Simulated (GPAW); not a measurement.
**Energy-loss spectra of ZnO (zincite) at finite momentum**

What would EELS show for ZnO (zincite) at finite q?

Program: GPAW 26.7.0. Level of theory: DFT, PBE, plane-wave PAW (GPAW data sets), scalar-relativistic, RPA, finite momentum transfer. Results are calculated unless marked as measured.

Most raw output is cut from this account.

### 1. The structure

The structure is hexagonal, space group P6_3mc (No. 186). Conventional cell: a = 3.249 Å, b = 3.249 Å, c = 5.206 Å, α = 90.00°, β = 90.00°, γ = 120.00°. Nearest to Zn lie 4 O at 1.97 to 1.98 Å. Nearest to O lie 4 Zn at 1.97 to 1.98 Å. Farther neighbours and most contacts between anions are not listed.

Structure file:

```cif
data_structure
_symmetry_space_group_name_H-M 'P 1'
_symmetry_Int_Tables_number 1
_cell_length_a 3.2493
_cell_length_b 3.2493
_cell_length_c 5.2057
_cell_angle_alpha 90.000
_cell_angle_beta 90.000
_cell_angle_gamma 120.000
_cell_volume 47.60
loop_
_atom_site_label
_atom_site_type_symbol
_atom_site_fract_x
_atom_site_fract_y
_atom_site_fract_z
_atom_site_occupancy
Zn1 Zn 0.66667 0.33333 0.00000 1
Zn2 Zn 0.33333 0.66667 0.50000 1
O3 O 0.33333 0.66667 0.87901 1
O4 O 0.66667 0.33333 0.37901 1
```

### 2. Ground state

The self-consistent density comes first; it also tells whether there is a gap, which decides the occupations and the need for a Drude term.

This step: DFT, PBE, plane-wave PAW (GPAW data sets), scalar-relativistic, ground state (GPAW 26.7.0).

File gs.py:

```python
from ase import Atoms
from ase.dft.bandgap import bandgap
from gpaw import GPAW, PW, FermiDirac

atoms = Atoms(['Zn', 'Zn', 'O', 'O'],
              cell=[[3.24930800, 0.00000000, 0.00000000],
                    [-1.62465400, 2.81398327, 0.00000000],
                    [0.00000000, 0.00000000, 5.20570900]],
              scaled_positions=[[0.66666667, 0.33333333, 0.00000000],
                                [0.33333333, 0.66666667, 0.50000000],
                                [0.33333333, 0.66666667, 0.87901000],
                                [0.66666667, 0.33333333, 0.37901000]],
              pbc=[True, True, True])
atoms.calc = GPAW(mode=PW(400), xc='PBE', kpts={'size': (8, 8, 5), 'gamma': True},
                  occupations=FermiDirac(0.05), maxiter=150, txt='gs.txt')
print('energy (eV)', atoms.get_potential_energy())
print('Fermi level (eV)', atoms.calc.get_fermi_level())
print('valence electrons', atoms.calc.get_number_of_electrons())
print('gap (eV)', bandgap(atoms.calc, output=None)[0])
print('direct gap (eV)', bandgap(atoms.calc, direct=True, output=None)[0])
atoms.calc.write('gs.gpw')
```

Run with:

```console
OMP_NUM_THREADS=1 python gs.py
```

Run time: 30 s. Hardware: 1 thread of Arm Neoverse V2, shared host; peak memory 0.18 GiB.

Numbers from this step:

```
energy                 : -14.72 eV
Fermi energy           : 4.339 eV
gap on the k-mesh      : 0.6380 eV
direct gap on the mesh : 0.6380 eV
electrons              : 36
```

There is a gap, 0.64 eV on this mesh (points off the mesh can give less).

### 3. Bands for the response

The response needs many more empty bands than the density does.

This step: DFT, PBE, plane-wave PAW (GPAW data sets), scalar-relativistic, bands at fixed density (GPAW 26.7.0).

File nscf.py:

```python
from ase.dft.bandgap import bandgap
from gpaw import GPAW, FermiDirac

calc = GPAW('gs.gpw').fixed_density(kpts={'size': (12, 12, 6), 'gamma': True}, nbands=44, convergence={'bands': 38},
                                    occupations=FermiDirac(0.001), txt='nscf.txt')
print('gap (eV)', bandgap(calc, output=None)[0])
print('direct gap (eV)', bandgap(calc, direct=True, output=None)[0])
calc.write('full.gpw', mode='all')
```

Run with:

```console
OMP_NUM_THREADS=1 python nscf.py
```

Wall time 4 min (1 thread); peak memory 0.35 GiB.

### 4. Loss at finite momentum

The inverse dielectric function at finite momentum is what electrons and inelastic X-rays measure.

This step: DFT, PBE, plane-wave PAW (GPAW data sets), scalar-relativistic, RPA, finite momentum transfer (GPAW 26.7.0).

File eels.py:

```python
import numpy as np
from gpaw.response.df import DielectricFunction

df = DielectricFunction('full.gpw', frequencies={'type': 'nonlinear', 'domega0': 0.03, 'omega2': 8},
                        ecut=30,
                        eta=0.15,
                        nbands=38,
                        txt='df.txt')
for i, q_c in enumerate([[0.0000000000, 0.0000000000, 0.1666666667], [0.0000000000, 0.0000000000, 0.3333333333], [0.0000000000, 0.0000000000, 0.5000000000]]):
    df.get_eels_spectrum(xc='RPA', q_c=np.array(q_c), filename=f'eels_{i}.csv')
```

Run with:

```console
OMP_NUM_THREADS=1 python eels.py
```

Run time: 32 s. Hardware: 1 thread; peak memory 0.25 GiB.

Read-outs, printed or worked out from the files:

* centre of weight of the strongest loss peak in the window: 20.58 eV

The loss function −Im 1/ε(q,E) has structure finer than the step of the table below, so its rows give means over 1 eV, whole bins alone (the curve runs from 0 to 25.4 eV). Peaks (eV: height): q = 0.20 Å⁻¹ 20.4: 1.77; q = 0.40 Å⁻¹ 20.2: 1.67; q = 0.60 Å⁻¹ 20.4: 1.47.

The momentum lies along (0.00, 0.00, 1.00); shown as far as the bands summed reach, 25 eV; sum at mesh points, not converged in k. The loss function −Im 1/ε(q,E) by energy loss; means over each step:

| energy loss (eV) | q = 0.20 Å⁻¹ | q = 0.40 Å⁻¹ | q = 0.60 Å⁻¹ |
| --- | --- | --- | --- |
| 1 | 0.0229 | 0.00560 | 0.00229 |
| 2 | 0.0748 | 0.0380 | 0.0135 |
| 3 | 0.0939 | 0.0859 | 0.0499 |
| 4 | 0.0999 | 0.0965 | 0.0855 |
| 5 | 0.107 | 0.0997 | 0.0922 |
| 6 | 0.118 | 0.106 | 0.0945 |
| 7 | 0.175 | 0.144 | 0.118 |
| 8 | 0.193 | 0.163 | 0.140 |
| 9 | 0.191 | 0.164 | 0.144 |
| 10 | 0.198 | 0.228 | 0.253 |
| 11 | 0.222 | 0.228 | 0.229 |
| 12 | 0.232 | 0.252 | 0.268 |
| 13 | 0.270 | 0.295 | 0.321 |
| 14 | 0.287 | 0.274 | 0.288 |
| 15 | 0.493 | 0.479 | 0.442 |
| 16 | 0.718 | 0.681 | 0.639 |
| 17 | 0.796 | 0.716 | 0.692 |
| 18 | 0.963 | 0.926 | 0.851 |
| 19 | 1.31 | 1.26 | 1.13 |
| 20 | 1.73 | 1.59 | 1.37 |
| 21 | 1.51 | 1.40 | 1.21 |
| 22 | 1.34 | 1.23 | 1.04 |
| 23 | 1.07 | 1.08 | 1.01 |
| 24 | 0.842 | 0.898 | 0.930 |

### 5. Results

```yaml
centre_of_weight_of_the_strongest_loss_peak_in_the_window: 20.6 eV
```

At q = 0.20 Å⁻¹ the loss function has distinct maxima near 15.6 eV, 18.0 eV, 20.4 eV and 22.2 eV. Heights and fine structure depend on the k-mesh and the broadening typed. The window ends at 25 eV, and stronger loss can lie above it. Excitons are missing, and the PBE gap sets the onset of loss too low as a rule. Besides steps told in other documents, this task had 1 run with a known fault of program or setting; those not told in a step above aren't shown.

[Machine, clock and banner lines and Python warnings are left out of the logs.]

[Logs are printed without paths, hosts, clocks, repeated set-up lines and the standing remarks that a program may print on its own settings, such as how far it seeks lower states.]

[Hosts, paths, dates, database ids (printed as entryN), source tags and the programs' standing remarks are cut or masked in the printed files.]
